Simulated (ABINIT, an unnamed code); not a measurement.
# PbBrCl (P4/nmm): G0W0 with ABINIT, start to end, part 2 of 3

How does a plane-wave GW calculation on PbBrCl (P4/nmm) run from the first input to the gap?

ABINIT 10.8.3; LDA and many-body steps on it, plane waves. Known limits of the many-body steps: not at the basis limit; exchange with frozen shells missing; no spin-orbit coupling; coarse k mesh.

So far. Step 2 (Ground state): The gap is indirect, with the least direct gap 0.14 eV higher.

**3. Bands along the symmetry lines**

Level of this step: DFT, LDA, plane waves, norm-conserving pseudopotentials (ABINIT).

The cheap functional maps the bands first; the places of the edges decide which points the dearer methods must see.

File run.abi:

```
acell 3*1.0 Angstrom
rprim 
  4.703055000000 0.000000000000 0.000000000000
  0.000000000000 4.703055000000 0.000000000000
  0.000000000000 0.000000000000 7.902407000000
ntypat 3
znucl 82 35 17
natom 6
typat 1 1 2 2 3 3
xred 
  0.500000000000 0.000000000000 0.766938000000
  0.000000000000 0.500000000000 0.233062000000
  0.000000000000 0.500000000000 0.635174000000
  0.500000000000 0.000000000000 0.364826000000
  0.000000000000 0.000000000000 0.000000000000
  0.500000000000 0.500000000000 0.000000000000
pp_dirpath "pseudos"
pseudos "Pb.upf, Br.upf, Cl.upf"
ecut 24
iscf -2
irdden 1
kptopt 0
nkpt 75
kpt 
  0.00000000 0.00000000 0.00000000
  0.00000000 0.06250000 0.00000000
  0.00000000 0.12500000 0.00000000
  0.00000000 0.18750000 0.00000000
  0.00000000 0.25000000 0.00000000
  0.00000000 0.31250000 0.00000000
  0.00000000 0.37500000 0.00000000
  0.00000000 0.43750000 0.00000000
  0.00000000 0.50000000 0.00000000
  0.06250000 0.50000000 0.00000000
  0.12500000 0.50000000 0.00000000
  0.18750000 0.50000000 0.00000000
  0.25000000 0.50000000 0.00000000
  0.31250000 0.50000000 0.00000000
  0.37500000 0.50000000 0.00000000
  0.43750000 0.50000000 0.00000000
  0.50000000 0.50000000 0.00000000
  0.43750000 0.43750000 0.00000000
  0.37500000 0.37500000 0.00000000
  0.31250000 0.31250000 0.00000000
  0.25000000 0.25000000 0.00000000
  0.18750000 0.18750000 0.00000000
  0.12500000 0.12500000 0.00000000
  0.06250000 0.06250000 0.00000000
  0.00000000 0.00000000 0.00000000
  0.00000000 0.00000000 0.06250000
  0.00000000 0.00000000 0.12500000
  0.00000000 0.00000000 0.18750000
  0.00000000 0.00000000 0.25000000
  0.00000000 0.00000000 0.31250000
  0.00000000 0.00000000 0.37500000
  0.00000000 0.00000000 0.43750000
  0.00000000 0.00000000 0.50000000
  0.00000000 0.06250000 0.50000000
  0.00000000 0.12500000 0.50000000
  0.00000000 0.18750000 0.50000000
  0.00000000 0.25000000 0.50000000
  0.00000000 0.31250000 0.50000000
  0.00000000 0.37500000 0.50000000
  0.00000000 0.43750000 0.50000000
  0.00000000 0.50000000 0.50000000
  0.06250000 0.50000000 0.50000000
  0.12500000 0.50000000 0.50000000
  0.18750000 0.50000000 0.50000000
  0.25000000 0.50000000 0.50000000
  0.31250000 0.50000000 0.50000000
  0.37500000 0.50000000 0.50000000
  0.43750000 0.50000000 0.50000000
  0.50000000 0.50000000 0.50000000
  0.43750000 0.43750000 0.50000000
  0.37500000 0.37500000 0.50000000
  0.31250000 0.31250000 0.50000000
  0.25000000 0.25000000 0.50000000
  0.18750000 0.18750000 0.50000000
  0.12500000 0.12500000 0.50000000
  0.06250000 0.06250000 0.50000000
  0.00000000 0.00000000 0.50000000
  0.00000000 0.50000000 0.00000000
  0.00000000 0.50000000 0.06250000
  0.00000000 0.50000000 0.12500000
  0.00000000 0.50000000 0.18750000
  0.00000000 0.50000000 0.25000000
  0.00000000 0.50000000 0.31250000
  0.00000000 0.50000000 0.37500000
  0.00000000 0.50000000 0.43750000
  0.00000000 0.50000000 0.50000000
  0.50000000 0.50000000 0.00000000
  0.50000000 0.50000000 0.06250000
  0.50000000 0.50000000 0.12500000
  0.50000000 0.50000000 0.18750000
  0.50000000 0.50000000 0.25000000
  0.50000000 0.50000000 0.31250000
  0.50000000 0.50000000 0.37500000
  0.50000000 0.50000000 0.43750000
  0.50000000 0.50000000 0.50000000
istwfk *1
nband 35
nbdbuf 2
tolwfr 1e-08
nstep 40
prtwf 0
prtvol 0
indata_prefix "in"
outdata_prefix "out"
tmpdata_prefix "tmp"
```

On the command line:

```sh
OMP_NUM_THREADS=1 mpirun -n 4 abinit run.abi > log
```

Numbers of over 12 decimals in the logs are rounded to 6 here.

Output:

```text
.Version 10.8.3 of ABINIT. v10.8.2 released Aug 2026.

 Symmetries : space group P4/n m m (#129); Bravais tP (primitive tetrag.)
[... echo of the input left out ...]
== DATASET  1 ==================================================================
-   mpi_nproc: 4, omp_nthreads: 1 (-1 if OMP is not activated)

--- !DatasetInfo
iteration_state: {dtset: 1, }
dimensions: {natom: 6, nkpt: 75, mband: 35, nsppol: 1, nspinor: 1, nspden: 1, mpw: 6652, }
cutoff_energies: {ecut:  24.0, pawecutdg:  -1.0, }
electrons: {nelect:   5.60000000E+01, charge:   0.00000000E+00, occopt:   1.00000000E+00, tsmear:   1.00000000E-02, }

 Real(R)+Recip(G) space primitive vectors, cartesian coordinates (Bohr,Bohr^-1):
 R(1)=  8.8874859  0.0000000  0.0000000  G(1)=  0.1125178  0.0000000  0.0000000
 R(2)=  0.0000000  8.8874859  0.0000000  G(2)=  0.0000000  0.1125178  0.0000000
 R(3)=  0.0000000  0.0000000 14.9333850  G(3)=  0.0000000  0.0000000  0.0669641
 Unit cell volume ucvol=  1.1795493E+03 bohr^3
 Angles (23,13,12)=  9.00000000E+01  9.00000000E+01  9.00000000E+01 degrees

 getcut: wavevector=  0.0000  0.0000  0.0000  ngfft=  40  40  72
         ecut(hartree)=     24.000   => boxcut(ratio)=   2.04085

--- Pseudopotential description ------------------------------------------------
- Pb Generated using ONCVPSP code by D. R. Hamann
- 82.00000  14.00000  180309                  znucl, zion, pspdat
12 -1012 2 -1 1638                            pspcod,pspxc,lmax,lloc,mmax
     nproj     2     2     2
  pspatm : epsatm=   44.14136491
         --- l  ekb(1:nproj) -->
             0    6.261251    1.210156
             1    4.271695    0.573698
             2   -3.250355   -0.847110
 pspatm: atomic psp has been read  and splines computed

- Br Generated using ONCVPSP code by D. R. Hamann
- 35.00000   7.00000  180309                  znucl, zion, pspdat
12 -1012 2 -1 1084                            pspcod,pspxc,lmax,lloc,mmax
     nproj     2     2     2
  pspatm : epsatm=   10.24179696
         --- l  ekb(1:nproj) -->
[...]
pspatm: atomic psp has been read  and splines computed

- Cl Generated using ONCVPSP code by D. R. Hamann
- 17.00000   7.00000  180309                  znucl, zion, pspdat
12 -1012 2 -1 1016                            pspcod,pspxc,lmax,lloc,mmax
     nproj     2     2     2
  pspatm : epsatm=    8.88507506
         --- l  ekb(1:nproj) -->
[...]
pspatm: atomic psp has been read  and splines computed

--------------------------------------------------------------------------------

================================================================================
 prteigrs : about to open file out_EIG
 Non-SCF case, kpt    1 (  0.00000  0.00000  0.00000), residuals and eigenvalues=
  4.85E-09  7.06E-09  6.22E-09  2.36E-09  2.37E-09  4.95E-09  2.15E-09  3.40E-09
  9.53E-09  5.21E-09  7.00E-09  9.65E-09  6.20E-09  6.51E-09  3.75E-09  9.09E-09
[...]
2.3682E-01  2.3682E-01  2.5271E-01  2.5271E-01  3.7879E-01
 Non-SCF case, kpt   75 (  0.50000  0.50000  0.50000), residuals and eigenvalues=
[...]
-4.6643E-02 -4.6643E-02  5.7539E-03  5.7539E-03  8.3673E-03  8.3673E-03
  1.2850E-02  1.2850E-02  3.7532E-02  3.7532E-02  1.8812E-01  1.8812E-01
  2.3781E-01  2.3781E-01  2.5329E-01  2.5329E-01  3.7964E-01

--- !ResultsGS
iteration_state: {dtset: 1, }
comment   : Summary of ground state results
lattice_vectors:
- [  8.8874859,   0.0000000,   0.0000000, ]
- [  0.0000000,   8.8874859,   0.0000000, ]
- [  0.0000000,   0.0000000,  14.9333850, ]
lattice_lengths: [   8.88749,    8.88749,   14.93338, ]
lattice_angles: [ 90.000,  90.000,  90.000, ] # degrees, (23, 13, 12)
lattice_volume:   1.1795493E+03
convergence: {deltae:  0.000E+00, res2:  0.000E+00, residm:  9.997E-09, diffor:  0.000E+00, }
etotal    :  -2.05092573E+02
entropy   :   0.00000000E+00
fermie    :   4.66639735E-02
cartesian_stress_tensor: null
pressure_GPa: null
xred      :
- [  5.0000E-01,   0.0000E+00,   7.6694E-01, Pb]
- [  0.0000E+00,   5.0000E-01,   2.3306E-01, Pb]
- [  0.0000E+00,   5.0000E-01,   6.3517E-01, Br]
- [  5.0000E-01,   0.0000E+00,   3.6483E-01, Br]
- [  0.0000E+00,   0.0000E+00,   0.0000E+00, Cl]
- [  5.0000E-01,   5.0000E-01,   0.0000E+00, Cl]
cartesian_forces: null
force_length_stats: {min: null, max: null, mean: null, }

 Integrated electronic density in atomic spheres:
 ------------------------------------------------
 Atom  Sphere_radius  Integrated_density
[...]
================================================================================

 ----iterations are completed or convergence reached----

 Mean square residual over all n,k,spin=   59.493E-10; max=  99.966E-10
 reduced coordinates (array xred) for    6 atoms
[...]
cartesian coordinates (angstrom) at end:
    1      2.351527     0.000000     6.060656
    2      0.000000     2.351527     1.841751
    3      0.000000     2.351527     5.019403
    4      2.351527     0.000000     2.883004
    5      0.000000     0.000000     0.000000
    6      2.351527     2.351527     0.000000
 length scales=  1.889726125908  1.889726125908  1.889726125908 bohr
              =  1.000000000000  1.000000000000  1.000000000000 angstroms
 prteigrs : about to open file out_EIG
 Eigenvalues (hartree) for nkpt=  75  k points:
 kpt#   1, nband= 35, wtk=  1.00000, kpt=  0.0000  0.0000  0.0000 (reduced coord)
[...]
kpt#   2, nband= 35, wtk=  1.00000, kpt=  0.0000  0.0625  0.0000 (reduced coord)
[...]
kpt#   3, nband= 35, wtk=  1.00000, kpt=  0.0000  0.1250  0.0000 (reduced coord)
[...]
kpt#  74, nband= 35, wtk=  1.00000, kpt=  0.5000  0.5000  0.4375 (reduced coord)
[...]
0.25271    0.25271    0.37879
 kpt#  75, nband= 35, wtk=  1.00000, kpt=  0.5000  0.5000  0.5000 (reduced coord)
[...]
-0.07188   -0.07188   -0.04664   -0.04664    0.00575    0.00575    0.00837    0.00837
   0.01285    0.01285    0.03753    0.03753    0.18812    0.18812    0.23781    0.23781
   0.25329    0.25329    0.37964

== END DATASET(S) ==============================================================
================================================================================

 -outvars: echo values of variables after computation  --------
            nband          35
             nkpt          75
          spgroup         129
 [... the other variables as echoed above ...]

 Calculation completed.
```

This step gave:

```yaml
gap: 2.885 eV
k_of_the_valence_top: 0, 0, 0.5
k_of_the_conduction_bottom: 0.3125, 0.3125, 0.5
least_direct_gap: 3.077 eV
```

The gap is 2.885 eV, −0.053 eV from the run before at this level.

Electronic bands along the path, in eV, zero at the top of the highest filled band:

```csv
point,band 25,band 26,band 27,band 28,band 29,band 30,band 31,band 32
Γ,-0.74,-0.53,-0.53,-0.52,3.82,3.91,3.91,4.05
halfway,-0.56,-0.49,-0.23,-0.16,3.22,3.63,4.26,4.60
X,-0.51,-0.51,-0.22,-0.22,3.52,3.52,3.72,3.72
halfway,-0.31,-0.31,-0.17,-0.17,4.03,4.03,4.30,4.30
M,-0.19,-0.19,-0.11,-0.11,4.20,4.20,4.49,4.49
halfway,-0.48,-0.48,-0.26,-0.12,3.12,4.04,4.57,4.60
Γ,-0.74,-0.53,-0.53,-0.52,3.82,3.91,3.91,4.05
halfway,-0.53,-0.39,-0.39,-0.36,3.47,3.70,4.08,4.08
Z,-0.28,-0.28,-0.25,0.00,3.13,3.32,4.36,4.36
halfway,-0.42,-0.32,-0.32,-0.08,3.61,3.98,4.15,4.16
R,-0.55,-0.55,-0.13,-0.13,3.27,3.27,3.88,3.88
halfway,-0.50,-0.50,-0.35,-0.35,3.34,3.34,4.82,4.82
A,-0.92,-0.92,-0.25,-0.25,3.85,3.85,5.20,5.20
halfway,-0.49,-0.47,-0.31,-0.14,2.94,4.10,4.25,4.49
Z,-0.28,-0.28,-0.25,0.00,3.13,3.32,4.36,4.36
jump to X,-0.51,-0.51,-0.22,-0.22,3.52,3.52,3.72,3.72
halfway,-0.49,-0.49,-0.21,-0.21,3.39,3.39,3.80,3.80
R,-0.55,-0.55,-0.13,-0.13,3.27,3.27,3.88,3.88
jump to M,-0.19,-0.19,-0.11,-0.11,4.20,4.20,4.49,4.49
halfway,-0.45,-0.45,-0.25,-0.25,3.99,3.99,4.85,4.85
A,-0.92,-0.92,-0.25,-0.25,3.85,3.85,5.20,5.20
```

**4. Empty states on the mesh, 2×2×1 mesh, 123 bands**

The sums over transitions need many empty states on a uniform mesh; this step solves for them.

File run.abi:

```
acell 3*1.0 Angstrom
rprim 
  4.703055000000 0.000000000000 0.000000000000
  0.000000000000 4.703055000000 0.000000000000
  0.000000000000 0.000000000000 7.902407000000
ntypat 3
znucl 82 35 17
natom 6
typat 1 1 2 2 3 3
xred 
  0.500000000000 0.000000000000 0.766938000000
  0.000000000000 0.500000000000 0.233062000000
  0.000000000000 0.500000000000 0.635174000000
  0.500000000000 0.000000000000 0.364826000000
  0.000000000000 0.000000000000 0.000000000000
  0.500000000000 0.500000000000 0.000000000000
pp_dirpath "pseudos"
pseudos "Pb.upf, Br.upf, Cl.upf"
ecut 24
ngkpt 2 2 1
nshiftk 1
shiftk 0 0 0
kptopt 1
chksymbreak 0
iscf -2
irdden 1
istwfk *1
nband 123
nbdbuf 10
tolwfr 1e-09
nstep 60
prtvol 0
indata_prefix "in"
outdata_prefix "out"
tmpdata_prefix "tmp"
```

Output:

```text
.Version 10.8.3 of ABINIT. v10.8.2 released Aug 2026.

 Symmetries : space group P4/n m m (#129); Bravais tP (primitive tetrag.)
[... echo of the input left out ...]
== DATASET  1 ==================================================================
-   mpi_nproc: 4, omp_nthreads: 1 (-1 if OMP is not activated)
-    --> not optimal distribution: autoparal keyword recommended in input file <--

--- !DatasetInfo
iteration_state: {dtset: 1, }
dimensions: {natom: 6, nkpt: 3, mband: 123, nsppol: 1, nspinor: 1, nspden: 1, mpw: 6652, }
cutoff_energies: {ecut:  24.0, pawecutdg:  -1.0, }
electrons: {nelect:   5.60000000E+01, charge:   0.00000000E+00, occopt:   1.00000000E+00, tsmear:   1.00000000E-02, }

 Real(R)+Recip(G) space primitive vectors, cartesian coordinates (Bohr,Bohr^-1):
 R(1)=  8.8874859  0.0000000  0.0000000  G(1)=  0.1125178  0.0000000  0.0000000
 R(2)=  0.0000000  8.8874859  0.0000000  G(2)=  0.0000000  0.1125178  0.0000000
 R(3)=  0.0000000  0.0000000 14.9333850  G(3)=  0.0000000  0.0000000  0.0669641
 Unit cell volume ucvol=  1.1795493E+03 bohr^3
 Angles (23,13,12)=  9.00000000E+01  9.00000000E+01  9.00000000E+01 degrees

 getcut: wavevector=  0.0000  0.0000  0.0000  ngfft=  40  40  72
         ecut(hartree)=     24.000   => boxcut(ratio)=   2.04085

--- Pseudopotential description ------------------------------------------------
- Pb Generated using ONCVPSP code by D. R. Hamann
- 82.00000  14.00000  180309                  znucl, zion, pspdat
12 -1012 2 -1 1638                            pspcod,pspxc,lmax,lloc,mmax
     nproj     2     2     2
  pspatm : epsatm=   44.14136491
         --- l  ekb(1:nproj) -->
             0    6.261251    1.210156
             1    4.271695    0.573698
             2   -3.250355   -0.847110
 pspatm: atomic psp has been read  and splines computed

- Br Generated using ONCVPSP code by D. R. Hamann
- 35.00000   7.00000  180309                  znucl, zion, pspdat
12 -1012 2 -1 1084                            pspcod,pspxc,lmax,lloc,mmax
     nproj     2     2     2
  pspatm : epsatm=   10.24179696
         --- l  ekb(1:nproj) -->
[...]
pspatm: atomic psp has been read  and splines computed

- Cl Generated using ONCVPSP code by D. R. Hamann
- 17.00000   7.00000  180309                  znucl, zion, pspdat
12 -1012 2 -1 1016                            pspcod,pspxc,lmax,lloc,mmax
     nproj     2     2     2
  pspatm : epsatm=    8.88507506
         --- l  ekb(1:nproj) -->
[...]
pspatm: atomic psp has been read  and splines computed

--------------------------------------------------------------------------------

================================================================================
 prteigrs : about to open file out_EIG
 Non-SCF case, kpt    1 (  0.00000  0.00000  0.00000), residuals and eigenvalues=
  4.07E-10  2.43E-10  2.46E-10  2.33E-10  2.63E-10  2.92E-10  7.70E-10  4.89E-10
  7.57E-10  3.32E-10  6.49E-10  8.86E-10  8.03E-10  6.40E-10  5.11E-10  4.66E-10
  5.98E-10  9.35E-10  2.73E-10  7.36E-10  9.26E-10  2.76E-10  8.65E-10  2.30E-10
[...]
-5.2857E-01 -5.2675E-01 -5.2573E-01 -5.2565E-01 -5.2521E-01 -5.2521E-01
 -5.2512E-01 -5.2478E-01 -5.2478E-01 -5.2460E-01 -4.7143E-01 -4.2855E-01
 -4.2688E-01 -4.1708E-01 -2.1958E-01 -1.6829E-01 -6.6700E-02 -6.6700E-02
[...]
1.1850E+00  1.1862E+00  1.1928E+00  1.2240E+00  1.2347E+00  1.2386E+00
  1.2487E+00  1.2497E+00  1.2530E+00  1.2547E+00  1.2547E+00  1.2633E+00
[...]
prteigrs : prtvol=0 or 1, do not print more k-points.

--- !ResultsGS
iteration_state: {dtset: 1, }
comment   : Summary of ground state results
lattice_vectors:
- [  8.8874859,   0.0000000,   0.0000000, ]
- [  0.0000000,   8.8874859,   0.0000000, ]
- [  0.0000000,   0.0000000,  14.9333850, ]
lattice_lengths: [   8.88749,    8.88749,   14.93338, ]
lattice_angles: [ 90.000,  90.000,  90.000, ] # degrees, (23, 13, 12)
lattice_volume:   1.1795493E+03
convergence: {deltae:  0.000E+00, res2:  0.000E+00, residm:  9.972E-10, diffor:  0.000E+00, }
etotal    :  -2.05092573E+02
entropy   :   0.00000000E+00
fermie    :   4.66639735E-02
cartesian_stress_tensor: null
pressure_GPa: null
xred      :
- [  5.0000E-01,   0.0000E+00,   7.6694E-01, Pb]
- [  0.0000E+00,   5.0000E-01,   2.3306E-01, Pb]
- [  0.0000E+00,   5.0000E-01,   6.3517E-01, Br]
- [  5.0000E-01,   0.0000E+00,   3.6483E-01, Br]
- [  0.0000E+00,   0.0000E+00,   0.0000E+00, Cl]
- [  5.0000E-01,   5.0000E-01,   0.0000E+00, Cl]
cartesian_forces: null
force_length_stats: {min: null, max: null, mean: null, }

 Integrated electronic density in atomic spheres:
 ------------------------------------------------
 Atom  Sphere_radius  Integrated_density
[...]
================================================================================

 ----iterations are completed or convergence reached----

 Mean square residual over all n,k,spin=   52.975E-11; max=  99.723E-11
 reduced coordinates (array xred) for    6 atoms
[...]
0.500000000000      0.500000000000      0.000000000000

 cartesian coordinates (angstrom) at end:
    1      2.351527     0.000000     6.060656
    2      0.000000     2.351527     1.841751
    3      0.000000     2.351527     5.019403
    4      2.351527     0.000000     2.883004
    5      0.000000     0.000000     0.000000
    6      2.351527     2.351527     0.000000
 length scales=  1.889726125908  1.889726125908  1.889726125908 bohr
              =  1.000000000000  1.000000000000  1.000000000000 angstroms
 prteigrs : about to open file out_EIG
 Eigenvalues (hartree) for nkpt=   3  k points:
 kpt#   1, nband=123, wtk=  0.25000, kpt=  0.0000  0.0000  0.0000 (reduced coord)
[...]
1.16376    1.16376    1.17873    1.17873    1.18505    1.18619    1.19279    1.22403
   1.23468    1.23861    1.24867    1.24973    1.25303    1.25470    1.25470    1.26331
   1.26331    1.30021    1.31944
 prteigrs : prtvol=0 or 1, do not print more k-points.

== END DATASET(S) ==============================================================
================================================================================

 -outvars: echo values of variables after computation  --------
            nband         123
             nkpt           3
          spgroup         129
 [... the other variables as echoed above ...]

 Calculation completed.
```

This step gave:

* gap: 3.633 eV
* k of the valence top: 0.5, 0.5, 0
* k of the conduction bottom: 0.5, 0, 0
* least direct gap: 3.742 eV
* k points computed: 3
* lowest point of the top converged band, above the valence top: 32.44 eV

On this mesh the gap is 3.633 eV. The earlier step found 2.937 eV, so this mesh misses an edge.

[end of part 2 of 3]

[Paths, hosts, dates, memory and timing lines, banners, echoed tables and standing remarks are left out of the program output.]

[Logs are printed without paths, hosts, clocks, repeated set-up lines and the standing remarks that a program may print on its own settings, such as how far it seeks lower states.]

[Runs of the session that timed out or met a known fault of the program may be left out.]

[Hosts, paths, dates, database ids (printed as entryN), source tags and the programs' standing remarks are cut or masked in the printed files.]

[G0W0 gaps are taken among the corrected bands and points alone; a level outside them can change the order at an edge.]

[Where the unnamed code stands beside ABINIT at settings called matched, ABINIT's density can come from a denser mesh and the files from another edition; pairs whose starting gaps differed by over 0.03 eV were left out, so agreement reads better than it is.]
